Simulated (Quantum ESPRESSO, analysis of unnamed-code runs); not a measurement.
# Vibrations at O_P in AlP (F-43m) from displaced atoms (Quantum ESPRESSO)

Aim: the highest vibrational modes at O_P in AlP (F-43m), charge 0, from forces under small displacements. Model: a cell of 54 host atoms with 1 P taken out and 1 O put in.

Calculated with Quantum ESPRESSO 7.5; Quantum ESPRESSO plane-wave DFT, PBE, JTH 2.0 PBE potentials; relaxation and finite-displacement force constants of a defect supercell.

## (1) Set-up

The cell holds 54 atoms: 27 Al, 26 P and 1 O. Cell: a = 11.682 Å, b = 11.682 Å, c = 11.682 Å, α = 60.0°, β = 60.0°, γ = 60.0°. It derives from AlP. Nearest the centre at fractional (0.417, 0.417, 0.417): O28 at 0.04 Å, Al33 at 2.24 Å, Al29 at 2.33 Å, Al27 at 2.35 Å, Al45 at 2.37 Å, P34 at 3.86 Å, P16 at 3.87 Å, P26 at 3.89 Å.

The host's cell was relaxed beforehand at this level; the supercell's shortest repeat is 11.7 Å, and it is sampled at the zone centre.

## (2) Relaxation

Harmonic modes want a structure without forces; the start is slightly displaced and has no symmetry.

Input file pw.in:

```
&CONTROL
  calculation = 'relax'
  prefix = 'pwscf'
  outdir = './tmp'
  pseudo_dir = './pseudo'
  tprnfor = .true.
  disk_io = 'low'
  nstep = 90
  forc_conv_thr = 0.00047
  etot_conv_thr = 0.0001
/
&SYSTEM
  ibrav = 0
  nat = 54
  ntyp = 3
  ecutwfc = 36
  ecutrho = 216
  nbnd = 117
  occupations = 'smearing'
  smearing = 'fd'
  degauss = 0.00073499
  nspin = 2
  starting_magnetization(1) = 0.1667
  starting_magnetization(2) = 0.1
  starting_magnetization(3) = 0.0833
  tot_magnetization = 1
  nosym = .true.
/
&ELECTRONS
  conv_thr = 5d-08
  electron_maxstep = 100
  mixing_beta = 0.3
/
&IONS
  ion_dynamics = 'bfgs'
/
ATOMIC_SPECIES
Al    26.9815 Al.GGA_PBE-JTH.UPF
P     30.9738 P.GGA_PBE-JTH.UPF
O     15.9990 O.GGA_PBE-JTH.UPF
CELL_PARAMETERS angstrom
   0.0000000000    8.2606386929    8.2606386929
   8.2606386929    0.0000000000    8.2606386929
   8.2606386929    8.2606386929    0.0000000000
ATOMIC_POSITIONS crystal
Al     0.0000212249   -0.0005190155    0.0005212492
P      0.0828287790    0.0820372160    0.0830122782
Al     0.0007153186   -0.0016090870    0.3350516315
P      0.0846654373    0.0826492791    0.4162240376
Al    -0.0009670567    0.0009139400    0.6659441421
P      0.0810661356    0.0847695740    0.7498263189
Al    -0.0011167872    0.3311058239   -0.0012248073
P      0.0826423235    0.4178502492    0.0817228629
Al    -0.0025970526    0.3313603524    0.3355909492
P      0.0838812640    0.4163244870    0.4160306661
Al     0.0000670621    0.3314894370    0.6657320810
P      0.0842977272    0.4142359189    0.7509620286
Al     0.0003026199    0.6653043216    0.0013032908
P      0.0835929512    0.7498561997    0.0832743007
Al     0.0024150852    0.6667189877    0.3310565066
P      0.0856266318    0.7479234293    0.4159338698
Al     0.0030906932    0.6649601153    0.6672084103
P      0.0850134347    0.7493670748    0.7484552082
Al     0.3340643680   -0.0008518195    0.0005090213
P      0.4167534754    0.0820196299    0.0858586518
Al     0.3328438030    0.0007206294    0.3329815711
P      0.4170404546    0.0826032848    0.4152409596
Al     0.3323554401   -0.0014254218    0.6697241001
P      0.4161665171    0.0802155669    0.7516748228
Al     0.3348067950    0.3341424100   -0.0016501192
P      0.4154090219    0.4172550365    0.0839968108
Al     0.3394422732    0.3233382690    0.3410568233
O      0.4190976183    0.4131392159    0.4174369421
Al     0.3291192022    0.3374428587    0.6607659581
P      0.4187211060    0.4157981317    0.7500630624
Al     0.3336535160    0.6657293352    0.0008934905
P      0.4162361822    0.7514898136    0.0837540131
Al     0.3331034896    0.6515689657    0.3367107549
P      0.4174210797    0.7476114622    0.4153593723
Al     0.3344673080    0.6640224156    0.6696088114
P      0.4178672647    0.7496946354    0.7491723828
Al     0.6672776412    0.0006645859   -0.0009849111
P      0.7485175800    0.0846719727    0.0829387632
Al     0.6659131544    0.0012253386    0.3321720700
P      0.7518365127    0.0818468164    0.4165952717
Al     0.6659412887    0.0005100014    0.6663188315
P      0.7511159960    0.0828761964    0.7468295488
Al     0.6677825723    0.3290467955    0.0004214002
P      0.7492525598    0.4188286302    0.0825454860
Al     0.6647662201    0.3465750526    0.3212805464
P      0.7483826054    0.4177866731    0.4181645701
Al     0.6669238817    0.3350709763    0.6646387308
P      0.7497261759    0.4154999912    0.7501808705
Al     0.6672163372    0.6683996332   -0.0028698152
P      0.7510289765    0.7489952188    0.0840583161
Al     0.6664918804    0.6658241628    0.3329149113
P      0.7493797565    0.7500756336    0.4166054855
Al     0.6686875028    0.6676493347    0.6631807272
P      0.7499586585    0.7506538722    0.7481272756
K_POINTS gamma
```

Command:

```console
OMP_NUM_THREADS=1 mpirun -n 4 pw.x -in pw.in > pw.out
```

Log:

```text
[shortened: banners, details of potentials and solvers, and blank lines are left out]
     file Al.GGA_PBE-JTH.UPF: wavefunction(s)  3S 0S 3P 0P renormalized
     file P.GGA_PBE-JTH.UPF: wavefunction(s)  0S 0P renormalized
     file O.GGA_PBE-JTH.UPF: wavefunction(s)  0S 2P 0P renormalized
     gamma-point specific algorithms are used
     bravais-lattice index     =            0
     lattice parameter (alat)  =      22.0764  a.u.
     unit-cell volume          =    7607.9470 (a.u.)^3
     number of atoms/cell      =           54
     number of atomic types    =            3
     number of electrons       =       217.00 (up: 109.00, down: 108.00)
     number of Kohn-Sham states=          117
     kinetic-energy cutoff     =      36.0000  Ry
     charge density cutoff     =     216.0000  Ry
     scf convergence threshold =      5.0E-08
     mixing beta               =       0.3000
     number of iterations used =            8  plain     mixing
     energy convergence thresh.=      1.0E-04
     force convergence thresh. =      4.7E-04
     Exchange-correlation= SLA PW PBX PBC
                           (   1   4   3   4   0   0   0)
     nstep                     =           90
     crystal axes: (cart. coord. in units of alat)
               a(1) = (   0.000000   0.707107   0.707107 )
               a(2) = (   0.707107   0.000000   0.707107 )
               a(3) = (   0.707107   0.707107   0.000000 )
     PseudoPot. # 1 for Al read from file:
     Al.GGA_PBE-JTH.UPF
     Pseudo is Projector augmented-wave + core cor, Zval =  3.0
     Shape of augmentation charge: SINC**2
     PseudoPot. # 2 for P  read from file:
     P.GGA_PBE-JTH.UPF
     Pseudo is Projector augmented-wave + core cor, Zval =  5.0
     Shape of augmentation charge: SINC**2
     PseudoPot. # 3 for O  read from file:
     O.GGA_PBE-JTH.UPF
     Pseudo is Projector augmented-wave + core cor, Zval =  6.0
     Shape of augmentation charge: SINC**2
     atomic species   valence    mass     pseudopotential
     Al                3.00    26.98150     Al( 1.00)
     P                 5.00    30.97380     P ( 1.00)
     O                 6.00    15.99900     O ( 1.00)
     Starting magnetic structure
     atomic species   magnetization
     Al              0.167
     P               0.100
     O               0.083
     No symmetry found
     site n.     atom                  positions (alat units)
         1        Al     tau(   1) = (   0.0000016   0.0003836  -0.0003520  )
         2        P      tau(   2) = (   0.1167076   0.1172673   0.1165779  )
         3        Al     tau(   3) = (   0.2357795   0.2374231  -0.0006320  )
         4        P      tau(   4) = (   0.3527567   0.3541823   0.1183094  )
[...]
number of k points=     1  Fermi-Dirac smearing, width (Ry)=  0.0007
                       cart. coord. in units 2pi/alat
        k(    1) = (   0.0000000   0.0000000   0.0000000), wk =   1.0000000
     Dense  grid:   204031 G-vectors     FFT dimensions: ( 108, 108, 108)
     Smooth grid:   111002 G-vectors     FFT dimensions: (  90,  90,  90)
     Generating pointlists ...
     new r_m :   0.0804 (alat units)  1.7740 (a.u.) for type    1
     new r_m :   0.0805 (alat units)  1.7761 (a.u.) for type    2
     new r_m :   0.0804 (alat units)  1.7740 (a.u.) for type    3
     starting charge     216.9340, renormalised to     217.0000
     Checking if some PAW data can be deallocated...
     Self-consistent Calculation
     iteration #  1     ecut=    36.00 Ry     beta= 0.30
     total energy              =   -2558.16817986 Ry
     estimated scf accuracy    <       3.40257203 Ry
     total magnetization       =     1.00 Bohr mag/cell
     absolute magnetization    =     1.46 Bohr mag/cell
     iteration #  2     ecut=    36.00 Ry     beta= 0.30
     total energy              =   -2555.85571912 Ry
     estimated scf accuracy    <       0.84344567 Ry
     total magnetization       =     1.00 Bohr mag/cell
[...]
c_bands:  2 eigenvalues not converged
     c_bands:  2 eigenvalues not converged
[...]
[... 460 further cycles ...]
[...]
iteration #  6     ecut=    36.00 Ry     beta= 0.30
     total energy              =   -2553.93616986 Ry
     estimated scf accuracy    <          5.0E-10 Ry
     total magnetization       =     1.00 Bohr mag/cell
     absolute magnetization    =     1.16 Bohr mag/cell
     iteration #  7     ecut=    36.00 Ry     beta= 0.30
     Magnetic moment per site  (integrated on atomic sphere of radius R)
     atom   1 (R=0.068)  charge=  0.4298  magn=  0.0002
     atom   2 (R=0.080)  charge=  2.7039  magn= -0.0004
     atom   3 (R=0.068)  charge=  0.4306  magn=  0.0059
     atom   4 (R=0.080)  charge=  2.7036  magn= -0.0004
[...]
End of self-consistent calculation
 ------ SPIN UP ------------
          k = 0.0000 0.0000 0.0000 ( 13863 PWs)   bands (ev):
   -14.0098  -6.4921  -5.5202  -5.4912  -5.4907  -5.4822  -5.4575  -5.4564
    -5.4555  -5.2882  -5.1154  -5.0977  -5.0972  -5.0690  -5.0688  -4.8593
    -4.4814  -4.4803  -4.4446  -4.4315  -4.4307  -4.4193  -4.4190  -4.4047
    -4.3704  -4.3697  -4.3418  -1.2080  -1.2038  -0.2577  -0.0513  -0.0508
[...]
------ SPIN DOWN ----------
          k = 0.0000 0.0000 0.0000 ( 13863 PWs)   bands (ev):
   -13.9344  -6.4839  -5.5048  -5.4840  -5.4834  -5.4811  -5.4503  -5.4480
    -5.4472  -5.2820  -5.1077  -5.0917  -5.0912  -5.0602  -5.0600  -4.8525
    -4.4741  -4.4730  -4.4388  -4.4284  -4.4277  -4.4155  -4.4151  -4.4027
    -4.3649  -4.3642  -4.3344  -1.1278  -1.1233  -0.1983  -0.0455  -0.0380
[...]
the spin up/dw Fermi energies are     6.3054    5.6249 ev
!    total energy              =   -2553.93616986 Ry
     total all-electron energy =     -2553.936170 Ry
     estimated scf accuracy    <          1.2E-10 Ry
     smearing contrib. (-TS)   =      -0.00000000 Ry
     internal energy E=F+TS    =   -2553.93616986 Ry
     The total energy is F=E-TS. E is the sum of the following terms:
     one-electron contribution =      77.01715796 Ry
     hartree contribution      =      67.05072064 Ry
     xc contribution           =    -174.66122508 Ry
     ewald contribution        =    -468.76954788 Ry
     one-center paw contrib.   =   -2054.57327550 Ry
     total magnetization       =     1.00 Bohr mag/cell
     absolute magnetization    =     1.16 Bohr mag/cell
     convergence has been achieved in   7 iterations
     Forces acting on atoms (cartesian axes, Ry/au):
     atom    1 type  1   force =    -0.00015783   -0.00013818    0.00007207
     atom    2 type  2   force =     0.00002125    0.00040929    0.00014260
     atom    3 type  1   force =     0.00011228   -0.00018580   -0.00008677
     atom    4 type  2   force =    -0.00041608    0.00006750    0.00004924
[...]
Total force =     0.002339     Total SCF correction =     0.000011
     Energy error            =      1.1E-05 Ry
     Gradient error          =      5.6E-04 Ry/Bohr
     number of scf cycles    =  54
     number of bfgs steps    =  53
     energy             old  =   -2553.9361586312 Ry
     energy             new  =   -2553.9361698585 Ry
     CASE: energy            _new < energy            _old
     new trust radius        =       0.0038030698 bohr
     new conv_thr            =       0.0000000005 Ry
ATOMIC_POSITIONS (crystal)
Al               0.0014974202       -0.0011334804       -0.0008444227
P                0.0884719671        0.0805726908        0.0807621479
Al               0.0090121906       -0.0044844513        0.3305710545
P                0.0885522520        0.0805002417        0.4158938582
[...]
Generating pointlists ...
     Self-consistent Calculation
     iteration #  1     ecut=    36.00 Ry     beta= 0.30
     total energy              =   -2553.93617828 Ry
     estimated scf accuracy    <       0.00000494 Ry
     total magnetization       =     1.00 Bohr mag/cell
     absolute magnetization    =     1.16 Bohr mag/cell
     iteration #  2     ecut=    36.00 Ry     beta= 0.30
     total energy              =   -2553.93617846 Ry
     estimated scf accuracy    <       0.00000141 Ry
     total magnetization       =     1.00 Bohr mag/cell
[...]
iteration #  5     ecut=    36.00 Ry     beta= 0.30
     total energy              =   -2553.93617860 Ry
     estimated scf accuracy    <          5.0E-09 Ry
     total magnetization       =     1.00 Bohr mag/cell
     absolute magnetization    =     1.16 Bohr mag/cell
     iteration #  6     ecut=    36.00 Ry     beta= 0.30
     Magnetic moment per site  (integrated on atomic sphere of radius R)
     atom   1 (R=0.068)  charge=  0.4297  magn=  0.0002
     atom   2 (R=0.080)  charge=  2.7038  magn= -0.0004
     atom   3 (R=0.068)  charge=  0.4306  magn=  0.0059
     atom   4 (R=0.080)  charge=  2.7035  magn= -0.0004
[...]
End of self-consistent calculation
 ------ SPIN UP ------------
          k = 0.0000 0.0000 0.0000 ( 13863 PWs)   bands (ev):
   -14.0092  -6.4921  -5.5203  -5.4913  -5.4908  -5.4815  -5.4576  -5.4564
    -5.4556  -5.2885  -5.1154  -5.0974  -5.0971  -5.0694  -5.0692  -4.8586
    -4.4812  -4.4804  -4.4445  -4.4312  -4.4305  -4.4194  -4.4192  -4.4047
    -4.3705  -4.3702  -4.3421  -1.2072  -1.2038  -0.2573  -0.0510  -0.0507
[...]
------ SPIN DOWN ----------
          k = 0.0000 0.0000 0.0000 ( 13863 PWs)   bands (ev):
   -13.9338  -6.4839  -5.5049  -5.4840  -5.4836  -5.4804  -5.4504  -5.4480
    -5.4473  -5.2823  -5.1077  -5.0913  -5.0910  -5.0606  -5.0604  -4.8519
    -4.4739  -4.4732  -4.4388  -4.4281  -4.4275  -4.4156  -4.4153  -4.4026
    -4.3651  -4.3648  -4.3347  -1.1269  -1.1235  -0.1980  -0.0459  -0.0377
[...]
the spin up/dw Fermi energies are     6.3053    5.6248 ev
!    total energy              =   -2553.93617860 Ry
     total all-electron energy =     -2553.936179 Ry
     estimated scf accuracy    <          4.9E-10 Ry
     smearing contrib. (-TS)   =      -0.00000000 Ry
     internal energy E=F+TS    =   -2553.93617860 Ry
     The total energy is F=E-TS. E is the sum of the following terms:
     one-electron contribution =      77.01828667 Ry
     hartree contribution      =      67.05020380 Ry
     xc contribution           =    -174.66121029 Ry
     ewald contribution        =    -468.77018053 Ry
     one-center paw contrib.   =   -2054.57327826 Ry
     total magnetization       =     1.00 Bohr mag/cell
     absolute magnetization    =     1.16 Bohr mag/cell
     convergence has been achieved in   6 iterations
     Forces acting on atoms (cartesian axes, Ry/au):
     atom    1 type  1   force =    -0.00006858    0.00002932    0.00008045
     atom    2 type  2   force =     0.00001307    0.00023220    0.00015969
     atom    3 type  1   force =     0.00007280   -0.00005712   -0.00004970
     atom    4 type  2   force =    -0.00033835   -0.00002783    0.00005131
[...]
Total force =     0.001856     Total SCF correction =     0.000026
     Energy error            =      8.7E-06 Ry
     Gradient error          =      4.4E-04 Ry/Bohr
     bfgs converged in  55 scf cycles and  54 bfgs steps
     (criteria: energy <  1.0E-04 Ry, force <  4.7E-04 Ry/Bohr)
     End of BFGS Geometry Optimization
     Final energy             =   -2553.9361786038 Ry
Begin final coordinates
ATOMIC_POSITIONS (crystal)
Al               0.0014974202       -0.0011334804       -0.0008444227
P                0.0884719671        0.0805726908        0.0807621479
Al               0.0090121906       -0.0044844513        0.3305710545
P                0.0885522520        0.0805002417        0.4158938582
[...]
End final coordinates
   JOB DONE.
```

Elapsed: 31 min, on 4 MPI ranks of Arm Neoverse V2, shared host; peak memory 0.88 GiB.

(Part 1 of 2 ends here.)

[Logs are printed without paths, hosts, clocks, repeated set-up lines and the standing remarks that a program may print on its own settings, such as how far it seeks lower states.]

[Hosts, paths, dates, database ids (printed as entryN), source tags and the programs' standing remarks are cut or masked in the printed files.]
